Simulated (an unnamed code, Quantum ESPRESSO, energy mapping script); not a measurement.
# Spin model of NiI2 from collinear orders, part 2 of 2

How strongly do the moments of NiI2 couple under PBE, QE, GBRV? The plan is to run several orders and fit a Heisenberg model.

PBE; plane waves, collinear spin, no spin–orbit coupling.

So far. Step 4 (Order 3: parallel, cell B of 9 atoms): The run ends ferromagnetic. For each magnetic atom its energy differs from the parallel run of the first cell by -0.88 meV, an error that one common reference would have brought in. Step 5 (Run 4 (uncompensated ++−; cell B, 9 atoms)): The run ends ferrimagnetic, 22.57 meV a magnetic atom below the parallel order of its cell (energies taken at zero occupation width, not the printed F).

The database entry behind the starting cell differs from later determinations by our own check (an axis about 0.9 % short against later determinations), so it need not match the best structure at ambient conditions.

### 6. Order 5: parallel, cell C of 6 atoms

Level of this step: PBE, GBRV potentials (Quantum ESPRESSO).

A new cell needs its own zero of energy.

pw.in reads:

```
&control
  calculation = 'scf'
  prefix = 'pw'
  outdir = './tmp/'
  pseudo_dir = './pseudo/'
  verbosity = 'low'
/
&system
  ibrav = 0
  nat = 6
  ntyp = 2
  ecutwfc = 45
  ecutrho = 360
  nbnd = 47
  occupations = 'smearing'
  smearing = 'fd'
  degauss = 0.00367493
  nspin = 2
  starting_magnetization(1) = 0.1111
/
&electrons
  conv_thr = 1.5e-08
  electron_maxstep = 120
  mixing_beta = 0.3
  mixing_mode = 'plain'
/
ATOMIC_SPECIES
  Ni 58.6934 Ni.upf
  I 126.9045 I.upf
CELL_PARAMETERS angstrom
  1.94600000 -3.37057087 0.00000000
  3.89200000 0.00000000 0.00000000
  1.94600000 -1.12352362 13.08933333
ATOMIC_POSITIONS crystal
  Ni 0.00000000 0.00000000 0.00000000
  Ni 0.50000000 0.50000000 0.50000000
  I 0.87500000 0.87500000 0.37500000
  I 0.37500000 0.37500000 0.87500000
  I 0.62500000 0.62500000 0.12500000
  I 0.12500000 0.12500000 0.62500000
K_POINTS automatic
  7 7 7 0 0 0
```

Run with:

```sh
$ OMP_NUM_THREADS=1 mpirun -n 4 pw.x -nk 4 -in pw.in > pw.out
```

Log:

```text
[banner, memory and clock lines left out]
Program PWSCF v.7.5 starts
[...]
unit-cell volume          =    1158.7518 (a.u.)^3
     number of atoms/cell      =            6
[...]
number of electrons       =        64.00
     number of Kohn-Sham states=           47
     kinetic-energy cutoff     =      45.0000  Ry
     charge density cutoff     =     360.0000  Ry
[...]
internal energy E=F+TS    =    -949.18719786 Ry
     The total energy is F=E-TS. E is the sum of the following terms:
     one-electron contribution =    -756.34239680 Ry
     hartree contribution      =     401.85102138 Ry
     xc contribution           =    -264.73568999 Ry
     ewald contribution        =    -329.96013245 Ry
     total magnetization       =     3.86 Bohr mag/cell
     absolute magnetization    =     4.02 Bohr mag/cell
     convergence has been achieved in  21 iterations
[key lines of the parts left out:]
!    total energy              =    -949.18838925 Ry
the Fermi energy is     6.5567 ev
```

The run ends ferromagnetic. For each magnetic atom its energy differs from the parallel run of the first cell by 0.30 meV, an error that one common reference would have brought in.

### 7. Run 6 (compensated +−; cell C, 6 atoms)

This order reverses 0 of the 6 neighbours at 3.89 Å, 0 of the 6 neighbours at 6.74 Å and 6 of the 6 neighbours at 6.92 Å, counted for an average magnetic atom.

pw.in: that of step 6 with these lines changed.

```diff
@@ -10,6 +10,6 @@
   nat = 6
-  ntyp = 2
+  ntyp = 3
   ecutwfc = 45
   ecutrho = 360
-  nbnd = 47
+  nbnd = 45
   occupations = 'smearing'
@@ -19,2 +19,3 @@
   starting_magnetization(1) = 0.1111
+  starting_magnetization(2) = -0.1111
 /
@@ -27,3 +28,4 @@
 ATOMIC_SPECIES
-  Ni 58.6934 Ni.upf
+  Ni1 58.6934 Ni.upf
+  Ni2 58.6934 Ni.upf
   I 126.9045 I.upf
@@ -34,4 +36,4 @@
 ATOMIC_POSITIONS crystal
-  Ni 0.00000000 0.00000000 0.00000000
-  Ni 0.50000000 0.50000000 0.50000000
+  Ni1 0.00000000 0.00000000 0.00000000
+  Ni2 0.50000000 0.50000000 0.50000000
   I 0.87500000 0.87500000 0.37500000
```

Log:

```text
[banner, memory and clock lines left out]
Program PWSCF v.7.5 starts
[...]
unit-cell volume          =    1158.7518 (a.u.)^3
     number of atoms/cell      =            6
[...]
number of electrons       =        64.00
     number of Kohn-Sham states=           45
     kinetic-energy cutoff     =      45.0000  Ry
     charge density cutoff     =     360.0000  Ry
[...]
internal energy E=F+TS    =    -949.19323717 Ry
     The total energy is F=E-TS. E is the sum of the following terms:
     one-electron contribution =    -756.43890707 Ry
     hartree contribution      =     401.93547280 Ry
     xc contribution           =    -264.72967045 Ry
     ewald contribution        =    -329.96013245 Ry
     total magnetization       =    -0.00 Bohr mag/cell
     absolute magnetization    =     3.87 Bohr mag/cell
     convergence has been achieved in  22 iterations
[key lines of the parts left out:]
!    total energy              =    -949.19377791 Ry
the Fermi energy is     6.6199 ev
```

The run ends antiferromagnetic, 38.87 meV a magnetic atom below the parallel order of its cell (energies taken at zero occupation width, not the printed F).

### 8. Parallel start in cell D (6 atoms)

A new cell needs its own zero of energy.

This run holds the same structure in another cell (b 3.892 → 6.741 Å, c 13.281 → 6.920 Å, α 81.6 → 99.3°, β 81.6 → 106.3°, γ 60.0 → 90.0°).

pw.in reads:

```
&control
  calculation = 'scf'
  prefix = 'pw'
  outdir = './tmp/'
  pseudo_dir = './pseudo/'
  verbosity = 'low'
/
&system
  ibrav = 0
  nat = 6
  ntyp = 2
  ecutwfc = 45
  ecutrho = 360
  nbnd = 47
  occupations = 'smearing'
  smearing = 'fd'
  degauss = 0.00367493
  nspin = 2
  starting_magnetization(1) = 0.1111
/
&electrons
  conv_thr = 1.5e-08
  electron_maxstep = 120
  mixing_beta = 0.3
  mixing_mode = 'plain'
/
ATOMIC_SPECIES
  Ni 58.6934 Ni.upf
  I 126.9045 I.upf
CELL_PARAMETERS angstrom
  -3.89200000 0.00000000 0.00000000
  0.00000000 6.74114174 0.00000000
  1.94600000 -1.12352362 -6.54466667
ATOMIC_POSITIONS crystal
  Ni 0.00000000 0.00000000 0.00000000
  Ni 0.50000000 0.50000000 0.00000000
  I 0.62500000 0.87500000 0.25000000
  I 0.12500000 0.37500000 0.25000000
  I 0.87500000 0.62500000 0.75000000
  I 0.37500000 0.12500000 0.75000000
K_POINTS automatic
  7 4 7 0 0 0
```

Log:

```text
[banner, memory and clock lines left out]
Program PWSCF v.7.5 starts
[...]
unit-cell volume          =    1158.7518 (a.u.)^3
     number of atoms/cell      =            6
[...]
number of electrons       =        64.00
     number of Kohn-Sham states=           47
     kinetic-energy cutoff     =      45.0000  Ry
     charge density cutoff     =     360.0000  Ry
[...]
internal energy E=F+TS    =    -949.18742048 Ry
     The total energy is F=E-TS. E is the sum of the following terms:
     one-electron contribution =    -756.34046479 Ry
     hartree contribution      =     401.84933524 Ry
     xc contribution           =    -264.73615865 Ry
     ewald contribution        =    -329.96013228 Ry
     total magnetization       =     3.88 Bohr mag/cell
     absolute magnetization    =     4.04 Bohr mag/cell
     convergence has been achieved in  19 iterations
[key lines of the parts left out:]
!    total energy              =    -949.18847033 Ry
the Fermi energy is     6.5435 ev
```

The run ends ferromagnetic. For each magnetic atom its energy differs from the parallel run of the first cell by -0.73 meV, an error that one common reference would have brought in.

### 9. Compensated +− start in cell D (6 atoms)

This order reverses 4 of the 6 neighbours at 3.89 Å, 4 of the 6 neighbours at 6.74 Å and 2 of the 6 neighbours at 6.92 Å, counted for an average magnetic atom.

pw.in: that of step 8 with these lines changed.

```diff
@@ -10,6 +10,6 @@
   nat = 6
-  ntyp = 2
+  ntyp = 3
   ecutwfc = 45
   ecutrho = 360
-  nbnd = 47
+  nbnd = 45
   occupations = 'smearing'
@@ -19,2 +19,3 @@
   starting_magnetization(1) = 0.1111
+  starting_magnetization(2) = -0.1111
 /
@@ -27,3 +28,4 @@
 ATOMIC_SPECIES
-  Ni 58.6934 Ni.upf
+  Ni1 58.6934 Ni.upf
+  Ni2 58.6934 Ni.upf
   I 126.9045 I.upf
@@ -34,4 +36,4 @@
 ATOMIC_POSITIONS crystal
-  Ni 0.00000000 0.00000000 0.00000000
-  Ni 0.50000000 0.50000000 0.00000000
+  Ni1 0.00000000 0.00000000 0.00000000
+  Ni2 0.50000000 0.50000000 0.00000000
   I 0.62500000 0.87500000 0.25000000
```

Log:

```text
[banner, memory and clock lines left out]
Program PWSCF v.7.5 starts
[...]
unit-cell volume          =    1158.7518 (a.u.)^3
     number of atoms/cell      =            6
[...]
number of electrons       =        64.00
     number of Kohn-Sham states=           45
     kinetic-energy cutoff     =      45.0000  Ry
     charge density cutoff     =     360.0000  Ry
[...]
internal energy E=F+TS    =    -949.18925550 Ry
     The total energy is F=E-TS. E is the sum of the following terms:
     one-electron contribution =    -756.40240947 Ry
     hartree contribution      =     401.89579709 Ry
     xc contribution           =    -264.72251083 Ry
     ewald contribution        =    -329.96013228 Ry
     total magnetization       =     0.00 Bohr mag/cell
     absolute magnetization    =     3.32 Bohr mag/cell
     convergence has been achieved in  20 iterations
[key lines of the parts left out:]
!    total energy              =    -949.18991408 Ry
the Fermi energy is     6.6152 ev
```

The run ends antiferromagnetic, 11.15 meV a magnetic atom below the parallel order of its cell (energies taken at zero occupation width, not the printed F).

### 10. Mapping onto a Heisenberg model

Each energy difference is a sum of couplings weighted by the pairs that the order reverses. A few near shells are fitted to the differences by least squares. Energies are those extrapolated to zero occupation width, not the free energies F.

Energies from the parallel order of the same cell:

| order | atoms | energy (meV a magnetic atom) | moments (μB) | moments kept as typed | opposed neighbours at 3.89, 6.74, 6.92 Å |
| --- | --- | --- | --- | --- | --- |
| parallel in cell A | 6 | 0.00 | 1.26 | yes | 0, 0, 0 |
| compensated +− in cell A | 6 | 16.39 | 1.24 | yes | 4, 4, 4 |
| parallel in cell B | 9 | 0.00 | 1.26 | yes | 0, 0, 0 |
| uncompensated ++− in cell B | 9 | -22.57 | 1.20 to 1.24 | yes | 4, 0, 2.67 |
| parallel in cell C | 6 | 0.00 | 1.26 | yes | 0, 0, 0 |
| compensated +− in cell C | 6 | -38.87 | 1.23 | yes | 0, 0, 6 |
| parallel in cell D | 6 | 0.00 | 1.26 | yes | 0, 0, 0 |
| compensated +− in cell D | 6 | -11.15 | 1.23 | yes | 4, 4, 2 |

Couplings from the energies, with E = −Σ J e·e over ordered pairs:

| pair | distance (Å) | neighbours | J (meV) |
| --- | --- | --- | --- |
| Ni–Ni | 3.89 | 6 | -1.02 |
| Ni–Ni | 6.74 | 6 | 3.37 |
| Ni–Ni | 6.92 | 6 | -2.71 |

These orders cannot tell some unfitted shells from fitted ones: the value at 3.89 Å holds J(3.89) + J(7.78), the value at 6.74 Å holds J(6.74) − J(7.78) and the value at 6.92 Å holds J(6.92) + 2 J(8.84); other unfitted shells add to the values wholly or in part. No temperature is drawn.

Adding the shell at 7.94 Å gives -0.66, 3.4, -0.71 and -2.5 meV, an exact solve that tests nothing.

Limits of this fit: it misses the energies by up to 19 meV, so no temperature is drawn; some orders are gapless and others have a gap.

### 11. Comparison

| quantity | this set | first set |
| --- | --- | --- |
| J at 3.89 Å, meV | -1.02 | 0.0794 |
| J at 6.74 Å, meV | 3.37 | 0.848 |
| J at 6.92 Å, meV | -2.71 | -0.658 |

The coupling that led in the first set goes from 0.848 to 3.37 meV.

### 12. Summary of results

| Item | Value |
| --- | --- |
| lowest order tried | compensated +− in cell C |
| largest fitted value (a combination of shells), Ni–Ni at 6.74 Å | 3.37 meV |

In words: Of the orders tried, NiI2 prefers the order “compensated +− in cell C” under PBE, QE, GBRV, with 0 of 6 neighbours at 3.89 Å, 0 of 6 neighbours at 6.74 Å and 6 of 6 neighbours at 6.92 Å opposed. The coupling at 6.74 Å is 4.0 times that of the first set. The largest fitted value is 3.4 meV, at 6.74 Å. It is a combination of shells that these orders cannot split, so neither its size nor its sign can be laid on that pair alone. The orders also reverse pairs at 7.78 and 7.94 Å, which are not fitted, so the fitted values hold their part too. With 4 differences for 3 couplings the fit misses by 19 meV at most, which is not small: farther shells, terms beyond the Heisenberg form or the mesh can cause that. In the fitted orders moments change by up to 5.4 % against the parallel run of the same cell, so the mapping is rough. With a near shell that the orders cannot separate, no temperature is given. The fit is in doubt: some orders are gapless and others have a gap. The couplings are then rough, the small ones most of all.

1 further run of the session is left out of this account and of its counts and ranges: runs hit by known faults of a program or its files, repeats, responses too ill-conditioned to give a U, cells squeezed past sense, harmless faults, or fits whose shells could not be counted again from the structure.

[Logs and program files are shortened in this print: banners, set-up blocks, solver, clock and traceback lines can be left out without a mark of their own.]

[Logs are printed without paths, hosts, clocks, repeated set-up lines and the standing remarks that a program may print on its own settings, such as how far it seeks lower states.]

[Hosts, paths, dates, database ids (printed as entryN), source tags and the programs' standing remarks are cut or masked in the printed files.]

[Where a cell is said to come from a database of computed structures, the database is the Materials Project.]
